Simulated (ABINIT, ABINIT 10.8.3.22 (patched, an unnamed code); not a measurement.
## A GW chain in ABINIT: LiBH4 (F-43m)

How does a plane-wave GW calculation on LiBH4 (F-43m) run from the first input to the gap?

Method: PBEsol and many-body steps on it, plane waves, in ABINIT 10.8.3.22 (patched build).

## 1. Set-up

It takes space group F-43m (No. 216, cubic). The conventional cell has a = 5.711 Å, b = 5.711 Å, c = 5.711 Å, α = 90.00°, β = 90.00°, γ = 90.00°. Li has 12 H at 2.37 Å nearest. Nearest to B lie 4 H at 1.22 Å. H has 1 B at 1.22 Å nearest. Farther neighbours are not listed.

The cell and positions are those that the Materials Project relaxed with its own functionals (PBE, PBE+U or r2SCAN), kept fixed.

## 2. Ground state

This step: ABINIT 10.8.3.22 (patched build); DFT, PBEsol, plane waves, norm-conserving pseudopotentials.

The ground-state density comes first.

Contents of run.abi:

```
acell 3*1.0 Angstrom
rprim 
  0.000000000000 2.855319000000 2.855319000000
  2.855319000000 0.000000000000 2.855319000000
  2.855319000000 2.855319000000 -0.000000000000
ntypat 3
znucl 3 5 1
natom 6
typat 1 2 3 3 3 3
xred 
  0.000000000000 0.000000000000 0.000000000000
  0.500000000000 0.500000000000 0.500000000000
  0.376786667500 0.376786667500 0.376786667500
  0.869639997500 0.376786667500 0.376786667500
  0.376786667500 0.376786667500 0.869639997500
  0.376786667500 0.869639997500 0.376786667500
pp_dirpath "pseudos"
pseudos "Li.upf, B.upf, H.upf"
ecut 34
ngkpt 6 6 6
nshiftk 1
shiftk 0 0 0
kptopt 1
chksymbreak 0
nband 12
occopt 1
tolvrs 1e-10
nstep 60
prtwf 0
optforces 0
optstress 0
indata_prefix "in"
outdata_prefix "out"
tmpdata_prefix "tmp"
```

On the command line:

```sh
$ abinit run.abi > log
```

Numbers of over 12 decimals in the logs are rounded to 6 here.

What it wrote:

```text
.Version 10.8.3.22 of ABINIT. v10.8.2 released Aug 2026.

 Symmetries : space group F-4 3 m (#216); Bravais cF (face-center cubic)
================================================================================
 Values of the parameters that define the memory need of the present run
     intxc =       0    ionmov =       0      iscf =       7    lmnmax =       4
     lnmax =       4     mgfft =      45  mpssoang =       2    mqgrid =    3001
     natom =       6  nloc_mem =       1    nspden =       1   nspinor =       1
    nsppol =       1      nsym =      24    n1xccc =    2501    ntypat =       3
    occopt =       1   xclevel =       2
-    mband =          12        mffmem =           1         mkmem =          16
       mpw =        2993          nfft =       91125          nkpt =          16
================================================================================
  Rough estimation (10% accuracy) of disk space for files :
================================================================================

--------------------------------------------------------------------------------
------------- Echo of variables that govern the present computation ------------
--------------------------------------------------------------------------------
 -outvars: echo values of preprocessed input variables --------
            acell      1.8897261259E+00  1.8897261259E+00  1.8897261259E+00 Bohr

      chksymbreak           0
             ecut      3.40000000E+01 Hartree
-          fftalg         112

              ixc     -116133
              kpt      0.00000000E+00  0.00000000E+00  0.00000000E+00
                       1.66666667E-01  0.00000000E+00  0.00000000E+00
                       3.33333333E-01  0.00000000E+00  0.00000000E+00
                       5.00000000E-01  0.00000000E+00  0.00000000E+00
                       1.66666667E-01  1.66666667E-01  0.00000000E+00
                       3.33333333E-01  1.66666667E-01  0.00000000E+00
                       5.00000000E-01  1.66666667E-01  0.00000000E+00
                      -3.33333333E-01  1.66666667E-01  0.00000000E+00
                      -1.66666667E-01  1.66666667E-01  0.00000000E+00
   [... 5 further rows ...]
                      -3.33333333E-01  3.33333333E-01  1.66666667E-01
                      -3.33333333E-01  5.00000000E-01  1.66666667E-01
         kptrlatt        6    0    0      0    6    0      0    0    6
          kptrlen      4.57846344E+01
P           mkmem          16
            natom           6
            nband          12
            ngfft          45      45      45
             nkpt          16
            nstep          60
             nsym          24
           ntypat           3
              occ      2.000000  2.000000  2.000000  2.000000  2.000000  0.000000
                       0.000000  0.000000  0.000000  0.000000  0.000000  0.000000
        optforces           0
        optstress           0
            prtwf           0
            rprim      0.0000000000E+00  2.8553190000E+00  2.8553190000E+00
[...]
spgroup         216

           tolvrs      1.00000000E-10

             xred      0.0000000000E+00  0.0000000000E+00  0.0000000000E+00
[...]
znucl        3.00000    5.00000    1.00000

================================================================================

 chkinp: Checking input parameters for consistency.

================================================================================
== DATASET  1 ==================================================================
-   mpi_nproc: 1, omp_nthreads: -1 (-1 if OMP is not activated)

--- !DatasetInfo
iteration_state: {dtset: 1, }
dimensions: {natom: 6, nkpt: 16, mband: 12, nsppol: 1, nspinor: 1, nspden: 1, mpw: 2993, }
cutoff_energies: {ecut:  34.0, pawecutdg:  -1.0, }
electrons: {nelect:   1.00000000E+01, charge:   0.00000000E+00, occopt:   1.00000000E+00, tsmear:   1.00000000E-02, }

 Real(R)+Recip(G) space primitive vectors, cartesian coordinates (Bohr,Bohr^-1):
 R(1)=  0.0000000  5.3957709  5.3957709  G(1)= -0.0926652  0.0926652  0.0926652
 R(2)=  5.3957709  0.0000000  5.3957709  G(2)=  0.0926652 -0.0926652  0.0926652
 R(3)=  5.3957709  5.3957709  0.0000000  G(3)=  0.0926652  0.0926652 -0.0926652
 Unit cell volume ucvol=  3.1418866E+02 bohr^3
 Angles (23,13,12)=  6.00000000E+01  6.00000000E+01  6.00000000E+01 degrees

 getcut: wavevector=  0.0000  0.0000  0.0000  ngfft=  45  45  45
         ecut(hartree)=     34.000   => boxcut(ratio)=   2.19674

--- Pseudopotential description ------------------------------------------------
- Li Generated using ONCVPSP code by D. R. Hamann
-  3.00000   3.00000  180301                  znucl, zion, pspdat
12 -116133 1 -1 1944                          pspcod,pspxc,lmax,lloc,mmax
     nproj     2     2
  pspatm : epsatm=    2.60875052
         --- l  ekb(1:nproj) -->
[...]
pspatm: atomic psp has been read  and splines computed

- B Generated using ONCVPSP code by D. R. Hamann
-  5.00000   3.00000  180301                  znucl, zion, pspdat
12 -116133 1 -1 1534                          pspcod,pspxc,lmax,lloc,mmax
     nproj     2     2
  pspatm : epsatm=    3.20154509
         --- l  ekb(1:nproj) -->
[...]
pspatm: atomic psp has been read  and splines computed

- H Generated using ONCVPSP code by D. R. Hamann
-  1.00000   1.00000  180301                  znucl, zion, pspdat
12 -116133 1 -1 1180                          pspcod,pspxc,lmax,lloc,mmax
     nproj     2     1
  pspatm : epsatm=    0.35585368
         --- l  ekb(1:nproj) -->
[...]
1   -0.494138
 pspatm: atomic psp has been read  and splines computed

   7.23371032E+01                                ecore*ucvol(ha*bohr**3)
--------------------------------------------------------------------------------

_setup2: Arith. and geom. avg. npw (full set) are    2974.319    2974.292

================================================================================

--- !BeginCycle
iteration_state: {dtset: 1, }
solver: {iscf: 7, nstep: 60, nline: 4, wfoptalg: 0, }
tolerances: {tolvrs: 1.00E-10, }

     iter   Etot(hartree)      deltaE(h)  residm     vres2
 ETOT  1  -12.365769882513    -1.237E+01 4.902E-02 7.421E+02
 ETOT  2  -12.442883637619    -7.711E-02 1.416E-03 5.304E+01
 ETOT  3  -12.448443296157    -5.560E-03 8.526E-04 3.383E+00
 ETOT  4  -12.448597432417    -1.541E-04 2.574E-05 1.704E-01
 ETOT  5  -12.448605909441    -8.477E-06 1.218E-05 1.481E-02
 ETOT  6  -12.448606382352    -4.729E-07 4.667E-06 5.834E-04
 ETOT  7  -12.448606393809    -1.146E-08 1.264E-06 2.435E-05
 ETOT  8  -12.448606394395    -5.858E-10 1.475E-06 1.933E-07
 ETOT  9  -12.448606394408    -1.271E-11 3.999E-07 2.838E-09
 ETOT 10  -12.448606394408     1.865E-13 4.617E-07 2.300E-11

 At SCF step   10       vres2   =  2.30E-11 < tolvrs=  1.00E-10 =>converged.

--- !ResultsGS
iteration_state: {dtset: 1, }
comment   : Summary of ground state results
lattice_vectors:
- [  0.0000000,   5.3957709,   5.3957709, ]
- [  5.3957709,   0.0000000,   5.3957709, ]
- [  5.3957709,   5.3957709,  -0.0000000, ]
lattice_lengths: [   7.63077,    7.63077,    7.63077, ]
lattice_angles: [ 60.000,  60.000,  60.000, ] # degrees, (23, 13, 12)
lattice_volume:   3.1418866E+02
convergence: {deltae:  1.865E-13, res2:  2.300E-11, residm:  4.617E-07, diffor:  0.000E+00, }
etotal    :  -1.24486064E+01
entropy   :   0.00000000E+00
fermie    :  -7.08920318E-02
cartesian_stress_tensor: null
pressure_GPa: null
xred      :
- [  0.0000E+00,   0.0000E+00,   0.0000E+00, Li]
- [  5.0000E-01,   5.0000E-01,   5.0000E-01,  B]
- [  3.7679E-01,   3.7679E-01,   3.7679E-01,  H]
- [  8.6964E-01,   3.7679E-01,   3.7679E-01,  H]
- [  3.7679E-01,   3.7679E-01,   8.6964E-01,  H]
- [  3.7679E-01,   8.6964E-01,   3.7679E-01,  H]
cartesian_forces: null
force_length_stats: {min: null, max: null, mean: null, }

 Integrated electronic density in atomic spheres:
 ------------------------------------------------
 Atom  Sphere_radius  Integrated_density
[...]
================================================================================

 ----iterations are completed or convergence reached----

 Mean square residual over all n,k,spin=   24.081E-10; max=  46.170E-08
 reduced coordinates (array xred) for    6 atoms
[...]
0.500000000000      0.500000000000      0.500000000000
       0.376786667500      0.376786667500      0.376786667500
       0.869639997500      0.376786667500      0.376786667500
       0.376786667500      0.376786667500      0.869639997500
       0.376786667500      0.869639997500      0.376786667500
 rms dE/dt=  0.0000E+00; max dE/dt=  0.0000E+00; dE/dt below (all hartree)
    1       0.000000000000      0.000000000000      0.000000000000
    2       0.000000000000      0.000000000000      0.000000000000
    3       0.000000000000      0.000000000000      0.000000000000
    4       0.000000000000      0.000000000000      0.000000000000
    5       0.000000000000      0.000000000000      0.000000000000
    6       0.000000000000      0.000000000000      0.000000000000

 cartesian coordinates (angstrom) at end:
    1      0.000000     0.000000     0.000000
    2      2.855319     2.855319     2.855319
    3      2.151692     2.151692     2.151692
    4      2.151692     3.558946     3.558946
    5      3.558946     3.558946     2.151692
    6      3.558946     2.151692     3.558946
 length scales=  1.889726125908  1.889726125908  1.889726125908 bohr
              =  1.000000000000  1.000000000000  1.000000000000 angstroms
 prteigrs : about to open file out_EIG
 Fermi (or HOMO) energy (hartree) =  -0.07089   Average Vxc (hartree)=  -0.30004
 Eigenvalues (hartree) for nkpt=  16  k points:
 kpt#   1, nband= 12, wtk=  0.00463, kpt=  0.0000  0.0000  0.0000 (reduced coord)
  -1.67503   -0.35746   -0.07089   -0.07089   -0.07089    0.19439    0.25260    0.25260
   0.25260    0.32405    0.38658    0.38658
 prteigrs : prtvol=0 or 1, do not print more k-points.

--- !EnergyTerms
iteration_state     : {dtset: 1, }
comment             : Components of total free energy in Hartree
kinetic             :  9.47867966732239E+00
hartree             :  2.82203960605938E+00
xc                  : -4.25099606206456E+00
Ewald energy        : -6.29401107506731E+00
psp_core            :  2.30234609957626E-01
local_psp           : -9.58613257785257E+00
non_local_psp       : -4.84842056276273E+00
total_energy        : -1.24486063944078E+01
total_energy_eV     : -3.38743836822419E+02
band_energy         : -4.69295657458121E+00

== END DATASET(S) ==============================================================
================================================================================

 -outvars: echo values of variables after computation  --------
           etotal     -1.2448606394E+01
            nband          12
             nkpt          16
          spgroup         216
 [... the other variables as echoed above ...]

 Calculation completed.
```

It took 17 s on 1 MPI rank of Arm Neoverse V2, shared host; peak memory 0.08 GiB.

This step gave:

```
total energy               : -338.7438 eV
gap                        : 5.992 eV
k of the valence top       : 0, 0, 0
k of the conduction bottom : 0.5, 0, 0
least direct gap           : 6.297 eV
```

The gap is indirect, with the least direct gap 0.31 eV higher.

(Part 1 of 3 ends here.)

[Paths, hosts, dates, memory and timing lines, banners, echoed tables and standing remarks are left out of the program output.]

[Logs are printed without paths, hosts, clocks, repeated set-up lines and the standing remarks that a program may print on its own settings, such as how far it seeks lower states.]

[Runs of the session that timed out or met a known fault of the program may be left out.]

[Hosts, paths, dates, database ids (printed as entryN), source tags and the programs' standing remarks are cut or masked in the printed files.]

[G0W0 gaps are taken among the corrected bands and points alone; a level outside them can change the order at an edge.]

[Where the unnamed code stands beside ABINIT at settings called matched, ABINIT's density can come from a denser mesh and the files from another edition; pairs whose starting gaps differed by over 0.03 eV were left out, so agreement reads better than it is.]
